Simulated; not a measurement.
# What other settings do to the phonons of AlN (P6_3/mmc), part 3 of 3

Wanted: the effect of changed and faulty phonon settings on AlN (P6_3/mmc).

DFT LDA, scalar-relativistic, plane waves, PAW; PAW set soft_1.

So far, highest frequency on the path or at a solved wavevector (cm⁻¹): step 3 (response at finite wavevector) 935.

## Step 6: Test: first element's mass doubled

The change under test: first element's mass doubled. Force constants stay, and frequencies scale with the masses. Against the base run the input also has a 2×2×2 q mesh, no typed dielectric and Born tensors and a 10×10×8 k mesh.

input.yaml

```yaml
crystal:
  lattice:
    - [3.2756806184, 0.0, 0.0]
    - [-1.6378403092, 2.8368226302, 0.0]
    - [0.0, 0.0, 4.1006263668]
  atoms:
    - { symbol: Al, position: [0.3333333333, 0.6666666667, 0.75] }
    - { symbol: Al, position: [0.6666666667, 0.3333333333, 0.25] }
    - { symbol: "N", position: [0.3333333333, 0.6666666667, 0.25] }
    - { symbol: "N", position: [0.6666666667, 0.3333333333, 0.75] }
kpoints:
  mp_grid: { grid: [10, 10, 8] }
hamiltonian:
  xc: lda
  pseudopotentials: { kind: paw, paw: { folder: soft_1 }, xc_functional: pbe }
scf:
  occupations: { method: fixed }
output:
  eigenvalues: true
phonons:
  method: dfpt
  qmesh: [2, 2, 2]
  temperatures: { t_max: 1000, t_step: 50 }
  qpath:
    path:
      - [[0.0, 0.0, 0.0], [0.5, 0.0, 0.0], [0.33333333, 0.33333333, 0.0], [0.0, 0.0, 0.0], [0.0, 0.0, 0.5], [0.5, 0.0, 0.5], [0.33333333, 0.33333333, 0.5], [0.0, 0.0, 0.5]]
      - [[0.5, 0.0, 0.5], [0.5, 0.0, 0.0]]
      - [[0.33333333, 0.33333333, 0.5], [0.33333333, 0.33333333, 0.0]]
    npoints: 10
  masses: [{ species: Al, mass: 53.963 }]
```

Command:

```sh
$ dft run input.yaml --threads 4 --pin off --max-ram 10240MiB --backend cpu --events-out ev --progress --plain --runs-dir out
```

Numbers of over 12 decimals in the logs are rounded to 6 here.

What it wrote:

```text
[...]
Crystal: 4 atoms, lattice volume = 38.105 Å³
Basis set: ecut = 420 eV, 745 PW (Γ), exchange–correlation on 48×48×60 points (8 copies of the dense FFT grid, shifted against one another)
Bands: 12, of which v1, the nominal top of the filled ones, is band 8 counted from 1 (7 counted from 0)
Symmetry: 24 space group operations
k-points: 70 of 800
[...]
SCF iter   1: F=—  HF=-1782.321039 eV  |F-HF|=—  |Δ(HF+E_count)|=         —  Δρ=1.38e-1  dr2=8.69e0  ethr=3.10e-3  ⟨swp⟩=4.7  Hψ=4466  notcnv=0  defer=58
[...]
SCF iter   8: F=-1779.352987 eV  HF=-1779.352987 eV  |F-HF|=6.82e-13  |Δ(HF+E_count)|=  3.82e-11  Δρ=5.34e-8  dr2=8.91e-13  ethr=1.00e-12  ⟨swp⟩=6.4  Hψ=4712  notcnv=0
the search or the solves at the SCF's close seem to have found levels that the self-consistency loop had missed (the run counts 1). By its estimate they hold under 1e-12 electrons; where the run keeps them, the occupations were computed again with them
SCF 1 converged in 8 iterations: F = -1779.352987 eV  dr2 = 8.91e-13
[...]
k-points: 227 of 800 (irreducible under 2 space group operations, time reversal used)
[...]
SCF iter   2: F=-1779.352987 eV  HF=-1779.352987 eV  |F-HF|=3.18e-12  |Δ(HF+E_count)|=  2.17e-10  Δρ=1.04e-7  dr2=4.41e-12  ethr=1.00e-12  ⟨swp⟩=6.2  Hψ=13941  notcnv=0
SCF 2 converged in 2 iterations: F = -1779.352987 eV  dr2 = 4.41e-12
[...]
SCF converged after 8 iterations
Free energy (F): -1779.352987 eV
[...]
Internal energy: -1779.352987 eV  (E = F + TS)
E sigma→0 (E₀):  -1779.352987 eV
Fermi energy:    9.192618 eV
[...]
--- Band table (eV; the first three rows and the last of 70) ---
  k-point 0: bands = [... 4 lower, 5.8040, 7.5577, 7.5577, 9.1926, 12.8120, 13.7930, 17.4625, 17.4625]
  k-point 1: bands = [... 4 lower, 5.8640, 7.4861, 7.4861, 8.7775, 13.1431, 13.9731, 17.3252, 17.3252]
  k-point 2: bands = [... 4 lower, 6.0381, 7.2822, 7.2822, 7.8241, 13.8510, 14.4482, 17.1577, 17.1577]
  k-point 69: bands = [... 4 lower, 4.0100, 4.0100, 8.3402, 8.3402, 15.8859, 15.8859, 17.8005, 17.8005]
[...]
ASR residual: 2.497e-5 → 0.000e0 eV/Å²; symmetrization residual: 1.016e-6 eV/Å²
  ASR residual per site (eV/Å²): 7.20e-6 7.20e-6 2.50e-5 2.50e-5
[...]
Unit cell's response to a homogeneous field, on a k mesh of 10×10×8: 2 representative field directions (Σ response iterations 12)
  ε∞ (high-frequency dielectric tensor):
        4.437905    -0.000000     0.000000
       -0.000000     4.437905     0.000000
        0.000000     0.000000     4.840604
  ε⁰ (static dielectric tensor): not given — the deck does not say what the cell's rigid motions are, and on a molecule in a box or a wire the rigid rotations would enter the sum over the modes at Γ. For a crystal or a slab, whose only rigid motions are the translations, set phonons.rigid_motions: translations.
  Born effective charges Z* (e; rows j = field, columns β = displacement):
    site 0:
         2.53193    0.00000    0.00000
        -0.00000    2.53193    0.00000
         0.00000    0.00000    3.11026
    site 1:
         2.53193    0.00000    0.00000
        -0.00000    2.53193    0.00000
         0.00000    0.00000    3.11026
    site 2:
        -2.53193   -0.00000   -0.00000
         0.00000   -2.53193   -0.00000
         0.00000   -0.00000   -3.11026
    site 3:
        -2.53193   -0.00000   -0.00000
         0.00000   -2.53193   -0.00000
         0.00000   -0.00000   -3.11026
  Z* charge neutrality: 1.938e-5 e pre-enforcement
  k-mesh period / interband length: 32.8 Å / 1.64 Å = 20.01 at k = (0.0000, 0.0000, 0.0000), direct gap 3.619 eV — 14 or more, which is no proof of convergence
  optical modes at Γ without the LO–TO term, one row a degenerate level:
      ω (cm⁻¹)  modes    IR ((D/Å)²/amu)
        251.10      2             0.0000
        260.29      1            40.1384
        295.54      1             0.0000
        624.59      2            53.1988
        668.14      2             0.0000
        687.03      1             0.0000
  optical modes at Γ + LO–TO along q̂ = [1.0000, 0.0000, 0.0000]:
      ω (cm⁻¹)  modes    IR ((D/Å)²/amu)
        251.10      2             0.0000
        260.29      1            40.1384
        295.54      1             0.0000
        624.59      1            26.5994
        668.14      2             0.0000
        687.03      1             0.0000
        851.82      1            26.5994
  optical modes at Γ + LO–TO along q̂ = [0.0000, 1.0000, 0.0000]:
      ω (cm⁻¹)  modes    IR ((D/Å)²/amu)
        251.10      2             0.0000
        260.29      1            40.1384
        295.54      1             0.0000
        624.59      1            26.5994
        668.14      2             0.0000
        687.03      1             0.0000
        851.82      1            26.5994
  optical modes at Γ + LO–TO along q̂ = [0.0000, 0.0000, 1.0000]:
      ω (cm⁻¹)  modes    IR ((D/Å)²/amu)
        251.10      2             0.0000
        295.54      1             0.0000
        624.59      2            53.1988
        668.14      2             0.0000
        687.03      1             0.0000
        729.30      1            40.1384
--- Phonons (arbitrary-q DFPT): 4 irreducible q on the 2×2×2 mesh ---
[...]
interpolated dispersion: 94 rows × 12 modes
[...]
```

Wall time 36 s (4 threads of Arm Neoverse V1, shared host); peak memory 0.69 GiB.

This step gave:

| Quantity | Value |
| --- | --- |
| sum-rule residual before enforcement | 2.50e-5 eV/Å² |
| miss of the charge sum rule | 1.94e-5 e |
| highest frequency on the path or at a solved wavevector | 851.8 cm⁻¹ |
| mean frequency | 447.4 cm⁻¹ |
| Debye temperature (second moment) | 918 K |
| logarithmic mean frequency | 391.5 cm⁻¹ |
| highest optical mode at the zone centre (no LO-TO term) | 687.0 cm⁻¹ |
| lowest optical zone-centre mode | 251.1 cm⁻¹ |
| top of the zone-centre spectrum with the field | 851.8 cm⁻¹ |
| lowest mode on the q mesh (acoustic modes at Γ apart) | 131.5 cm⁻¹ |
| zero-point energy per atom | 83.2 meV |
| heat capacity at 300 K | 17.00 J/(mol atoms K) |
| vibrational entropy at 300 K | 14.02 J/(mol atoms K) |

Frequencies (cm⁻¹) solved at each irreducible wavevector; negative means imaginary. Frequencies by wavevector, by row:

```
q in reciprocal lattice units  star  mode 1  mode 2  mode 3  mode 4  mode 10  mode 11  mode 12
                        0 0 0     1       0       0       0   251.1    668.1    668.1      687
                     0 0 -0.5     1   200.6   200.6   200.6   200.6    640.3    695.5    695.5
                     0 -0.5 0     3   131.5   194.8   247.2   299.7    699.3    702.6    761.6
                  0 -0.5 -0.5     3   204.2   204.2   256.5   256.5    651.3    745.8    745.8
```

With first element's mass doubled the lowest optical mode at Γ goes from 285.8 to 251.1 cm⁻¹ and the highest from 701.8 to 687.0 cm⁻¹.

## Step 7: Test: a typed displacement of 0.08 Å

The change under test: a typed displacement of 0.08 Å. A short step drowns in force noise and a long one picks up anharmonic terms. Against the base run the input also has finite displacements, to which this key belongs, in place of linear response, in the unit cell and no typed dielectric and Born tensors.

input.yaml, the sections that differ from step 6:

```yaml
kpoints:
  mp_grid: { grid: [9, 9, 8] }
phonons:
  method: fd
  supercell: [1, 1, 1]
  amplitude: 0.08
# crystal, hamiltonian, scf, output: as in step 6
```

What it wrote:

```text
[...]
Crystal: 4 atoms, lattice volume = 38.105 Å³
Basis set: ecut = 420 eV, 745 PW (Γ)
Bands: 12, of which v1, the nominal top of the filled ones, is band 8 counted from 1 (7 counted from 0)
Symmetry: 24 space group operations
k-points: 60 of 648
[...]
SCF iter   1: F=—  HF=-1782.321081 eV  |F-HF|=—  |Δ(HF+E_count)|=         —  Δρ=1.38e-1  dr2=8.69e0  ethr=3.10e-3  ⟨swp⟩=4.7  Hψ=3842  notcnv=0  defer=61
[...]
SCF iter   8: F=-1779.352990 eV  HF=-1779.352990 eV  |F-HF|=2.27e-13  |Δ(HF+E_count)|=  3.12e-11  Δρ=5.91e-8  dr2=1.03e-12  ethr=1.00e-12  ⟨swp⟩=1.5  Hψ=2181  notcnv=0
SCF 1 converged in 8 iterations: F = -1779.352990 eV  dr2 = 1.03e-12
[...]
Symmetry: 2 space group operations
k-points: 205 of 648 (time reversal used)
[...]
SCF iter   8: F=-1779.293070 eV  HF=-1779.293070 eV  |F-HF|=3.18e-12  |Δ(HF+E_count)|=  9.13e-10  Δρ=3.23e-7  dr2=1.12e-11  ethr=1.00e-12  ⟨swp⟩=3.0  Hψ=9837  notcnv=0
SCF 2 converged in 8 iterations: F = -1779.293070 eV  dr2 = 1.12e-11
[...]
Symmetry: 6 space group operations
k-points: 81 of 648 (time reversal used)
[...]
SCF iter   9: F=-1779.309146 eV  HF=-1779.309146 eV  |F-HF|=4.55e-13  |Δ(HF+E_count)|=  7.05e-11  Δρ=1.63e-7  dr2=2.62e-12  ethr=1.00e-12  ⟨swp⟩=4.0  Hψ=2981  notcnv=0
SCF 3 converged in 9 iterations: F = -1779.309146 eV  dr2 = 2.62e-12
[...]
SCF iter   8: F=-1779.296188 eV  HF=-1779.296188 eV  |F-HF|=2.50e-12  |Δ(HF+E_count)|=  1.09e-10  Δρ=3.00e-7  dr2=9.77e-12  ethr=1.00e-12  ⟨swp⟩=4.0  Hψ=8179  notcnv=0
SCF 4 converged in 8 iterations: F = -1779.296188 eV  dr2 = 9.77e-12
[...]
SCF iter   8: F=-1779.320057 eV  HF=-1779.320057 eV  |F-HF|=5.68e-12  |Δ(HF+E_count)|=  6.19e-10  Δρ=5.47e-7  dr2=4.60e-11  ethr=1.00e-12  ⟨swp⟩=3.0  Hψ=4074  notcnv=0
SCF 5 converged in 8 iterations: F = -1779.320057 eV  dr2 = 4.60e-11
the harmonic batch is solved at displacements of 0.04 Å and a dr2 threshold of 1.0e-9 eV too, to whose constants those of the typed 0.08 Å and 1.0e-9 eV are held (scf.occupations.method, Limitations)
SCF iter   1: F=—  HF=-1782.321081 eV  |F-HF|=—  |Δ(HF+E_count)|=         —  Δρ=1.38e-1  dr2=8.69e0  ethr=3.10e-3  ⟨swp⟩=4.7  Hψ=3842  notcnv=0  defer=61
[...]
SCF iter   8: F=-1779.352990 eV  HF=-1779.352990 eV  |F-HF|=2.27e-13  |Δ(HF+E_count)|=  3.12e-11  Δρ=5.91e-8  dr2=1.03e-12  ethr=1.00e-12  ⟨swp⟩=1.5  Hψ=2181  notcnv=0
SCF 6 converged in 8 iterations: F = -1779.352990 eV  dr2 = 1.03e-12
[...]
SCF iter   8: F=-1779.338091 eV  HF=-1779.338091 eV  |F-HF|=1.05e-11  |Δ(HF+E_count)|=  2.90e-10  Δρ=3.34e-7  dr2=2.23e-11  ethr=1.00e-12  ⟨swp⟩=3.0  Hψ=10152  notcnv=0
SCF 7 converged in 8 iterations: F = -1779.338091 eV  dr2 = 2.23e-11
[...]
SCF iter   8: F=-1779.342133 eV  HF=-1779.342133 eV  |F-HF|=3.34e-11  |Δ(HF+E_count)|=   1.15e-9  Δρ=8.12e-7  dr2=5.59e-11  ethr=1.00e-12  ⟨swp⟩=2.8  Hψ=3650  notcnv=0
SCF 8 converged in 8 iterations: F = -1779.342133 eV  dr2 = 5.59e-11
[...]
SCF 9 converged in 8 iterations: F = -1779.338860 eV  dr2 = 7.86e-12
[...]
SCF 10 converged in 8 iterations: F = -1779.344872 eV  dr2 = 1.46e-11
WARN: the harmonic batch is taken at displacements of 0.04 Å and a dr2 threshold of 1.0e-9 eV from here on, in place of the typed 0.08 Å and 1.0e-9 eV, a step that its levels, its solves or its constants may not bear out (scf.occupations.method, Limitations); of what is allowed (1 % of a squared frequency or a pattern's product, and what the solves leave) the two part by 9.39
[...]
SCF 11 converged in 8 iterations: F = -1779.352990 eV  dr2 = 1.03e-12
[...]
SCF iter   8: F=-1779.349271 eV  HF=-1779.349271 eV  |F-HF|=2.27e-13  |Δ(HF+E_count)|=  3.64e-11  Δρ=1.99e-7  dr2=4.75e-12  ethr=1.00e-12  ⟨swp⟩=4.0  Hψ=7955  notcnv=0
SCF 12 converged in 8 iterations: F = -1779.349271 eV  dr2 = 4.75e-12
[...]
SCF iter   8: F=-1779.350282 eV  HF=-1779.350282 eV  |F-HF|=8.87e-12  |Δ(HF+E_count)|=  3.29e-10  Δρ=4.86e-7  dr2=3.70e-11  ethr=1.00e-12  ⟨swp⟩=3.0  Hψ=3881  notcnv=0
SCF 13 converged in 8 iterations: F = -1779.350282 eV  dr2 = 3.70e-11
[...]
SCF iter   7: F=-1779.349462 eV  HF=-1779.349462 eV  |F-HF|=1.09e-11  |Δ(HF+E_count)|=   1.43e-9  Δρ=5.32e-7  dr2=3.69e-11  ethr=1.00e-12  ⟨swp⟩=3.0  Hψ=10315  notcnv=0
SCF 14 converged in 7 iterations: F = -1779.349462 eV  dr2 = 3.69e-11
[...]
SCF iter   8: F=-1779.350968 eV  HF=-1779.350968 eV  |F-HF|=0.00e0  |Δ(HF+E_count)|=  2.82e-11  Δρ=1.18e-7  dr2=2.17e-12  ethr=1.00e-12  ⟨swp⟩=4.0  Hψ=3157  notcnv=0
SCF 15 converged in 8 iterations: F = -1779.350968 eV  dr2 = 2.17e-12
the harmonic batch is taken at displacements of 0.02 Å and a dr2 threshold of 1.0e-9 eV from here on, in place of 0.04 Å and 1.0e-9 eV, a step that its levels, its solves or its constants may not bear out (scf.occupations.method, Limitations); of what is allowed (1 % of a squared frequency or a pattern's product, and what the solves leave) the two part by 2.37
[...]
SCF iter   1: F=—  HF=-1782.321081 eV  |F-HF|=—  |Δ(HF+E_count)|=         —  Δρ=1.38e-1  dr2=8.69e0  ethr=3.10e-3  ⟨swp⟩=4.7  Hψ=3842  notcnv=0  defer=61
[...]
SCF iter   8: F=-1779.352990 eV  HF=-1779.352990 eV  |F-HF|=2.27e-13  |Δ(HF+E_count)|=  3.12e-11  Δρ=5.91e-8  dr2=1.03e-12  ethr=1.00e-12  ⟨swp⟩=1.5  Hψ=2181  notcnv=0
SCF 16 converged in 8 iterations: F = -1779.352990 eV  dr2 = 1.03e-12
[...]
SCF iter   7: F=-1779.352061 eV  HF=-1779.352061 eV  |F-HF|=9.78e-12  |Δ(HF+E_count)|=  1.88e-10  Δρ=6.28e-7  dr2=4.79e-11  ethr=1.00e-12  ⟨swp⟩=3.0  Hψ=9919  notcnv=0
SCF 17 converged in 7 iterations: F = -1779.352061 eV  dr2 = 4.79e-11
[...]
SCF iter   8: F=-1779.352314 eV  HF=-1779.352314 eV  |F-HF|=4.55e-13  |Δ(HF+E_count)|=  5.18e-11  Δρ=1.75e-7  dr2=2.87e-12  ethr=1.00e-12  ⟨swp⟩=4.0  Hψ=3182  notcnv=0
SCF 18 converged in 8 iterations: F = -1779.352314 eV  dr2 = 2.87e-12
[...]
SCF iter   7: F=-1779.352109 eV  HF=-1779.352109 eV  |F-HF|=1.84e-11  |Δ(HF+E_count)|=  4.52e-11  Δρ=2.82e-7  dr2=2.33e-11  ethr=1.00e-12  ⟨swp⟩=4.0  Hψ=8063  notcnv=0
SCF 19 converged in 7 iterations: F = -1779.352109 eV  dr2 = 2.33e-11
[...]
SCF iter   7: F=-1779.352485 eV  HF=-1779.352485 eV  |F-HF|=3.12e-11  |Δ(HF+E_count)|=  4.02e-11  Δρ=3.92e-7  dr2=4.43e-11  ethr=1.00e-12  ⟨swp⟩=4.0  Hψ=3214  notcnv=0
SCF 20 converged in 7 iterations: F = -1779.352485 eV  dr2 = 4.43e-11
[...]
SCF converged after 8 iterations
Free energy (F): -1779.352990 eV
[...]
Internal energy: -1779.352990 eV  (E = F + TS)
E sigma→0 (E₀):  -1779.352990 eV
Fermi energy:    9.192620 eV
[...]
--- Band table (eV; the first three rows and the last of 60) ---
  k-point 0: bands = [... 4 lower, 5.8040, 7.5577, 7.5577, 9.1926, 12.8120, 13.7930, 17.4625, 17.4625]
  k-point 1: bands = [... 4 lower, 5.8640, 7.4861, 7.4861, 8.7775, 13.1431, 13.9731, 17.3252, 17.3252]
  k-point 2: bands = [... 4 lower, 6.0381, 7.2822, 7.2822, 7.8241, 13.8510, 14.4482, 17.1577, 17.1577]
  k-point 59: bands = [... 4 lower, 3.8740, 3.8740, 8.3825, 8.3825, 16.0740, 16.0740, 17.6127, 17.6127]
--- Phonons: 4 displaced members + reference (amplitude 0.01 Å, Σ member SCF iterations 29) ---
  symmetry images taken by loose's conditions (phonons.symmetry_images: auto; settled by the asymmetry read); asymmetry of the core-correction force 7.1e-8 eV/Å at the most on a site, 1.8e-7 eV/Å summed over every site of the supercell
  ASR residual: 2.889e-4 → 0.000e0 eV/Å²; symmetrization residual: 8.831e-5 eV/Å²
  largest component of a force at the reference: 3.0e-16 eV/Å
  ASR residual per site (eV/Å²): 1.58e-4 1.58e-4 2.89e-4 2.89e-4
[...]
```

Run time: 28 s. Hardware: 4 threads; peak memory 0.48 GiB; 1.8 min of CPU time.

Numbers from this step:

| Item | Value |
| --- | --- |
| sum-rule residual before enforcement | 2.89e-4 eV/Å² |
| highest optical mode at the zone centre (no LO-TO term) | 701.8 cm⁻¹ |
| lowest optical zone-centre mode | 286.1 cm⁻¹ |

Without the LO-TO term. Patterns of degenerate modes are one choice out of their space. The modes at Γ (shares of kinetic energy by element, %):

```
mode  frequency (cm⁻¹)  symmetry  Al %  N %
   1               0.0  acoustic    66   34
   2               0.0  acoustic    66   34
   3               0.0  acoustic    66   34
   4             286.1       A2u    34   66
   5             338.1       E2g    79   21
   6             338.1       E2g    79   21
   7             417.7       B1g   100    0
   8             686.0       E1u    34   66
   9             686.0       E1u    34   66
  10             687.7       B1g     0  100
  11             701.8       E2g    21   79
  12             701.8       E2g    21   79
```

With finite displacements and a typed displacement of 0.08 Å in place of linear response, the modes at Γ move by up to 0.3 cm⁻¹. The program judged the typed step too long and went on with 0.01 Å, as its log says.

## Step 8: Results

```yaml
highest_optical_mode_at_the_zone_centre_no_lo_to_term_base: 702 cm⁻¹
lowest_optical_zone_centre_mode_base: 286 cm⁻¹
highest_optical_mode_at_the_zone_centre_no_lo_to_term_spin_polarisation_on: 702 cm⁻¹
lowest_optical_zone_centre_mode_spin_polarisation_on: 286 cm⁻¹
highest_optical_mode_at_the_zone_centre_no_lo_to_term_first_element_s_mass_doubled: 687 cm⁻¹
lowest_optical_zone_centre_mode_first_element_s_mass_doubled: 251 cm⁻¹
highest_optical_mode_at_the_zone_centre_no_lo_to_term_a_typed_displacement_of_0p08_a: 702 cm⁻¹
lowest_optical_zone_centre_mode_a_typed_displacement_of_0p08_a: 286 cm⁻¹
```

**Reading.** With three SCF iterations the run did not converge: too few SCF iterations. With spin polarisation on the modes at Γ move by less than 0.1 cm⁻¹. With first element's mass doubled the lowest optical mode at Γ goes from 285.8 to 251.1 cm⁻¹ and the highest from 701.8 to 687.0 cm⁻¹. With finite displacements and a typed displacement of 0.08 Å in place of linear response, the modes at Γ move by up to 0.3 cm⁻¹. The program judged the typed step too long and went on with 0.01 Å, as its log says. The program warns that the interpolation holds no quadrupole term, so branches close to Γ can be off in this crystal. The PAW files were made for PBE and serve the other functionals too. These are harmonic frequencies at zero temperature: anharmonic shifts, linewidths and thermal expansion are left out.

[Logs are printed without paths, hosts, clocks, repeated set-up lines and the standing remarks that a program may print on its own settings, such as how far it seeks lower states.]

[Hosts, paths, dates, database ids (printed as entryN), source tags and the programs' standing remarks are cut or masked in the printed files.]
